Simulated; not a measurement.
# Charge state 0 of S_i (6-fold void) in MgS (F-43m), part 2 of 2

Aim: the structure, spin and electronic states of S_i (6-fold void) in MgS (F-43m) with charge 0. The model is a cell of 54 host atoms with 1 S put in.

Plane-wave PAW DFT, r2SCAN; relaxation and single points of a defect supercell.

So far. Step 2 (Relaxation, r2SCAN): Among the atoms that came to bonding distance: S38–S55 2.10 Å (from 2.35).

### Step 3. Levels and charges at this geometry

Level of this step: plane-wave PAW DFT, r2SCAN; single point of a neutral defect supercell on the structure relaxed with r2SCAN; PAW set soft_1.

The relaxed structure is kept and the sampling changed to a 2×2×2 shifted mesh. This run also reports how far each state near the gap is spread.

The sampling is now a 2×2×2 shifted mesh.

Input file q0.point/input.yaml:

```yaml
crystal:
  checkpoint: "../q0.relax.run"
  host: checkpoint
basis:
  ecutwfc: 500
  xc_grid: 2
hamiltonian:
  xc: r2scan
  pseudopotentials: { kind: paw, paw: { folder: soft_1 } }
kpoints:
  mp_grid: { grid: [2, 2, 2], shift: [0.5, 0.5, 0.5] }
scf:
  occupations: { method: fermi_dirac, width: 0.01 }
  max_iter: 60
output:
  forces: true
  eigenvalues: true
  charged_corrections:
    epsilon: 4.14
    static_epsilon: 6.73
    defect_position: [0.708333, 0.208333, 0.208333]
  eigenstates: { localisation: true }
  populations: true
  band_densities: [{ bands: [v1, v1] }, { bands: [c1, c1] }]
  write_density: true
  write_potential: true
  volumetric_format: npy
checkpoint:
  read: "../q0.relax.run"
  write: "../q0.point.run"
  compress: false
  write_wavefunctions: false
  write_every: 100000
```

Started as:

```console
dft run input.yaml --threads 4 --pin off --max-ram 15073MiB --backend cpu --events-out ev --progress --plain --runs-dir out
```

Numbers of over 12 decimals in the logs are rounded to 6 here.

Output:

```text
[...]
crystal.checkpoint: the structure is that of <dir>, a `relax` run, at its step 12: its result, under r2scan at a charge of 0 e; 55 atoms read, 0 with a starting moment; crystal.structure_sha256 for this input is
[...]
Crystal: 55 atoms, lattice volume = 1226.153 Å³
Basis set: ecut = 500 eV, 30923 PW (Γ), exchange–correlation on 180×180×180 points (8 copies of the dense FFT grid, shifted against one another)
Bands: 274, of which v1, the nominal top of the filled ones, is band 219 counted from 1 (218 counted from 0)
Symmetry: 1 space group operations
[...]
k-points: 4 of 8 (time reversal used)
[...]
SCF iter   6: F=-77462.791450 eV  HF=-77462.791450 eV  |F-HF|=3.91e-9  |Δ(HF+E_count)|=   1.92e-8  Δρ=1.53e-6  dr2=3.26e-8  dr2_τ=2.12e-9  ethr=2.28e-11  ⟨swp⟩=23.5  Hψ=10661  notcnv=0
SCF 1 converged in 6 iterations: F = -77462.791450 eV  dr2 = 3.26e-8
[...]
SCF converged after 6 iterations
Free energy (F): -77462.791450 eV
[...]
Internal energy: -77462.791450 eV  (E = F + TS)
E sigma→0 (E₀):  -77462.791450 eV
Fermi energy:    5.580062 eV
[...]
--- Forces (eV/Å), atoms counted from 1 ---
  atom   1  Mg     0.01926401    -0.00255257    -0.00240382
  atom   2  S     -0.00084523     0.01175480     0.00867763
  atom   3  Mg     0.00366016     0.00015855     0.00837393
  [... 22 atoms left out ...]
  atom  26  S      0.00178932    -0.01354685    -0.00187706
  [... 11 atoms left out ...]
  atom  38  S     -0.03834358    -0.04014993    -0.10225890
  atom  39  Mg    -0.00435116    -0.00717338     0.01277180
  atom  40  S     -0.00166374    -0.00286217    -0.00134270
  [... 2 atoms left out ...]
  atom  43  Mg    -0.00162384     0.01878518    -0.00246918
  atom  44  S      0.01062300    -0.00074392     0.00561065
  atom  45  Mg     0.00067741     0.00337522     0.00875502
  [... 9 atoms left out ...]
  atom  55  S      0.02526674     0.02331434     0.06243037
  max |Σ_I F_I| component: 1.46e-2 eV/Å
--- Band table (eV) ---
[...]
[... further k-points left out ...]
--- Löwdin populations: 55 sites ---
  site symbol       q [e]
     0     Mg      8.5399
     1      S      7.3095
     2     Mg      8.5621
  [... 22 atoms left out ...]
    25      S      7.3125
  [... 11 atoms left out ...]
    37      S      6.7095
    38     Mg      8.5570
    39      S      7.2874
  [... 2 atoms left out ...]
    42     Mg      8.5399
    43      S      7.3096
    44     Mg      8.5621
  [... 9 atoms left out ...]
    54      S      6.7093
  spilling = 0.007346 (of n_electrons = 438.000000)
--- Band densities, each state counted as filled ---
  window                                       electrons  max residual (eV)  cut levels
  bands: [v1, v1]                               2.000000             1.1e-9           0
  bands: [c1, c1]                               2.000000             4.0e-4           0
```

Run time: 2.7 min. Hardware: 4 threads of Arm Neoverse V1, shared host; peak memory 7.3 GiB; 11 min of CPU time.

Under r2SCAN at a 2×2×2 shifted mesh the largest force component on this structure is 0.10 eV/Å, so it isn't at rest in these settings.

States next to the filling edge at the first k-point, on the run's own zero (eigenstates.tsv). The participation number counts the atoms that a state is spread over, of 55; bands count from 0.

```csv
spin,band,energy (eV),occupation,participation,largest share on,share
both,213,2.759,2.00,28.9,S6,0.07
both,214,2.867,2.00,14.7,S40,0.17
both,215,2.900,2.00,30.8,S12,0.05
both,216,2.958,2.00,29.4,S42,0.06
both,217,3.602,2.00,5.3,S55,0.31
both,218,3.638,2.00,4.4,S55,0.34
both,219,7.393,0.00,51.5,Mg39,0.04
both,220,7.668,0.00,5.5,S38,0.29
both,221,7.752,0.00,44.1,Mg39,0.05
both,222,7.917,0.00,47.9,S55,0.05
both,223,8.030,0.00,46.5,Mg31,0.04
```

Under r2SCAN at the first k-point of a 2×2×2 shifted mesh, the highest filled state is spread over 4 of 55 atoms, and the lowest empty one, 3.76 eV above it, is spread over 52 of 55 atoms.

Valence electrons by atom (Löwdin), nearest atoms first, with the excess over far atoms of the same element, which can also hold differences between inequivalent host sites (the log counts sites from 0):

```csv
atom,distance from the centre (Å),electrons,excess
S55,1.40,6.709,-0.608
Mg43,2.35,8.540,-0.025
Mg45,2.36,8.562,-0.003
S44,2.44,7.310,-0.007
S40,2.45,7.287,-0.030
Mg39,2.64,8.557,-0.008
S38,3.19,6.709,-0.608
S26,3.64,7.313,-0.004
```

Smooth density of the highest filled band in the bc plane at fractional x = 0.708, through the centre, with atoms of S and Mg within 0.45 Å of it.

Ten steps, logarithmic in the rise over the least value, from '0' (0.00 Å⁻³) to '9' (0.15 Å⁻³), each cell a mean:
```
4688999763100011000110000000000002
1345678764101100000000000000000000
0001245543013321000000000000000000
1221112221034542000000000000000001
1233210000035653000000000000000000
0012321000023441232100000000000000
0012321000001103554320000000000000
0012222100000002454420000000000000
0001111100000001233320000000000000
0000000000000000011100010000000000
0000000000000000000001222100000000
0011110000000000000001344210000000
1212321000000000000001244300100000
1233332100000000000000112023320000
0122221100000000000000000134421000
2211110000000000000000000023321012
5543110000000000000000000001110134
7887542100000000000000000000000135
6899876420011000000000000000000024
4789998641023201111001110011000001
1256899863024522332111233123200011
5542357764124652454311234223310134
7887643333103453244321122212321135
6899987521001232123321001100111024
```
Columns run along b (12.0 Å), rows up along c (12.0 Å). Atoms in or near the plane, at fractional coordinates: S at (0.09, 0.43), Mg at (0.00, 0.67), S at (0.09, 0.74), Mg at (0.34, 0.00), S at (0.42, 0.08), Mg at (0.34, 0.33), S at (0.42, 0.42), Mg at (0.34, 0.67), S at (0.42, 0.75), Mg at (0.67, 0.00), S at (0.74, 0.09), S at (0.74, 0.43), Mg at (0.67, 0.67), S at (0.75, 0.75).

Smooth density of the lowest empty band in the bc plane at fractional x = 0.708, through the centre, with atoms of S and Mg within 0.45 Å of it.

Ten even steps from '0' (0.18 × 1e-3 Å⁻³) to '9' (6.57 × 1e-3 Å⁻³), each cell a mean:
```
0123333210000011222210001234554210
0023541000000012223221101246788731
0001232000000001233322100124689973
1022111000011001222221112112467864
1258620000013421222221126653235553
1146841001002432221111115776312332
0024420001000123320000001355410011
0012200001000001210000000012210000
0001100011000001111000001223333210
0001111111100011111100001345666541
1001111111110001111100000136898753
1122100111221112211100122113699964
1234310011124434321100036532358863
0157620001112434421110004665112432
0037841001100134410001000367300000
0012321011000012320000010012210000
0012111111000011121111011111111110
1013421112110011112111111111111111
2222442111110001111111000011111211
1367531001111001111110001111112211
0026983100013433311100125664211221
2111233100001332320000025666311122
2357631000000012210000001343200011
1125884100000001221000000112210000
```
Columns run along b (12.0 Å), rows up along c (12.0 Å). Atoms in or near the plane, at fractional coordinates: S at (0.09, 0.43), Mg at (0.00, 0.67), S at (0.09, 0.74), Mg at (0.34, 0.00), S at (0.42, 0.08), Mg at (0.34, 0.33), S at (0.42, 0.42), Mg at (0.34, 0.67), S at (0.42, 0.75), Mg at (0.67, 0.00), S at (0.74, 0.09), S at (0.74, 0.43), Mg at (0.67, 0.67), S at (0.75, 0.75).

Valence density in the bc plane at fractional x = 0.708, through the centre, with atoms of S and Mg within 0.45 Å of it. It is the smooth field of the valence electrons, not physical close to the nuclei.

Values in units of 1e0 e/Å³, 13 rows by 16 columns, each cell a mean:
```
0.3 0.5 0.8 0.5 0.4 3.7 0.4 0.1 0.1 0.1 2.2 0.6 0.1 0.1 0.1 1.0
0.3 0.3 0.2 0.1 0.1 0.2 0.3 0.1 0.0 0.0 0.2 0.4 0.2 0.1 0.0 0.1
0.7 1.0 0.5 0.1 0.1 0.4 1.0 0.8 0.2 0.1 0.2 0.9 0.9 0.4 0.1 0.1
0.5 0.9 1.0 0.4 0.4 0.5 0.7 1.0 0.6 0.3 0.7 0.5 0.9 0.8 0.2 0.6
1.9 0.2 0.3 0.2 1.0 4.3 0.3 0.2 0.2 0.3 3.4 0.6 0.2 0.2 0.2 2.4
0.3 0.2 0.1 0.0 0.1 0.3 0.2 0.1 0.0 0.1 0.2 0.3 0.1 0.0 0.0 0.1
0.7 0.9 0.4 0.1 0.1 0.4 0.9 0.5 0.1 0.1 0.3 0.9 0.7 0.2 0.1 0.1
0.5 1.0 1.0 0.3 0.1 0.3 0.9 1.0 0.5 0.1 0.2 0.8 1.0 0.7 0.2 0.3
0.3 0.3 0.4 0.2 1.3 3.7 0.3 0.5 0.3 0.4 3.2 0.4 0.4 0.4 0.2 0.7
0.4 0.5 0.2 0.1 0.1 1.2 0.2 0.1 0.1 0.1 0.5 0.3 0.1 0.0 0.0 0.1
0.3 1.0 0.9 0.3 0.1 0.3 0.6 0.3 0.1 0.1 0.3 0.7 0.5 0.1 0.0 0.0
0.2 0.5 0.7 0.4 0.1 0.3 1.0 1.0 0.4 0.1 0.3 0.9 1.0 0.5 0.1 0.1
0.4 0.9 0.8 0.3 0.9 2.2 0.5 0.8 0.5 0.4 1.9 0.4 0.7 0.6 0.2 0.3
```
Columns run along b (12.0 Å), rows up along c (12.0 Å). Atoms in or near the plane, at fractional coordinates: S at (0.09, 0.43), Mg at (0.00, 0.67), S at (0.09, 0.74), Mg at (0.34, 0.00), S at (0.42, 0.08), Mg at (0.34, 0.33), S at (0.42, 0.42), Mg at (0.34, 0.67), S at (0.42, 0.75), Mg at (0.67, 0.00), S at (0.74, 0.09), S at (0.74, 0.43), Mg at (0.67, 0.67), S at (0.75, 0.75).

### Step 4. Results

```yaml
charge: 0
total_moment: none, the run has no spin polarisation
energy_gained_in_the_first_finished_relaxation_of_this_state_as_set_up: 4.73 eV, from the start as set up
largest_displacement_from_the_places_given_at_the_start: 1.40 Å
neighbours_of_s55: S 2.10, Mg 2.36, Mg 2.57, Mg 2.57, S 3.04, S 3.45, S 3.45 Å
highest_filled_state_at_the_first_k_point: spread over 4 of 55 atoms
lowest_empty_state_at_the_first_k_point: 3.76 eV above it, spread over 52 of 55 atoms
```

At charge 0 the cell relaxes by 4.73 eV from its start (a figure that depends in part on that start) in its first finished relaxation; after the last one (r2SCAN) atoms stand up to 1.40 Å from the places given at the start; at the first k-point the highest filled state is spread over 4 of 55 atoms and the lowest empty one lies 3.76 eV above it. place-levels (r2SCAN) holds charge 0 at 0 μB, and puts (+1/0) at 0.42 eV and (0/−1) at 3.73 eV (no change of the lowest state) above the valence top, with a gap of 4.14 eV. The energy fell by 4.732 eV from the randomly displaced start; against the sites as typed, S55 ends farthest off, by 1.40 Å. S55 ends 1.40 Å from where it was put, so the defect's name tells the start alone. Keep in mind: r2SCAN makes the gap too small and tends to spread out bound carriers; force components of up to 0.10 eV/Å remain in a run at the final settings.

[Logs are printed without paths, hosts, clocks, repeated set-up lines and the standing remarks that a program may print on its own settings, such as how far it seeks lower states.]

[Hosts, paths, dates, database ids (printed as entryN), source tags and the programs' standing remarks are cut or masked in the printed files.]

[A defect's name tells the site on which it was built; relaxed atoms can leave that site.]

[For some hosts the program warned that the k-mesh of the response run may be too coarse for force constants and the static dielectric constant; such warnings are not shown here.]
